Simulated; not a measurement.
# Calculated records

```json
{"subject": "The energy per atom of K (bcc)", "lattice_ang": [[-2.6684, 2.6684, 2.6684], [2.6684, -2.6684, 2.6684], [2.6684, 2.6684, -2.6684]], "atoms": [["K", 0.0, 0.0, 0.0]], "method": "plane-wave PAW DFT, r2SCAN; relaxation of a reference phase for chemical potentials; PAW set soft_1", "program": "unnamed code", "settings": "cutoff 500 eV, 11×11×11 k-mesh, smearing width 0.05 eV, PAW set soft 1", "cost": "1 run, 11 s in all on 2 threads of Arm Neoverse V2, shared host (the runs of this entry)", "notes": "The database entry behind the starting cell lists a temperature near 5 K.", "results": {"volume_per_atom_start_and_end": "71.32 and 76.00 Å³", "cell_vectors_at_the_end_lengths": "4.622, 4.622, 4.622 Å"}}
```

[Logs are printed without paths, hosts, clocks, repeated set-up lines and the standing remarks that a program may print on its own settings, such as how far it seeks lower states.]

[Hosts, paths, dates, database ids (printed as entryN), source tags and the programs' standing remarks are cut or masked in the printed files.]
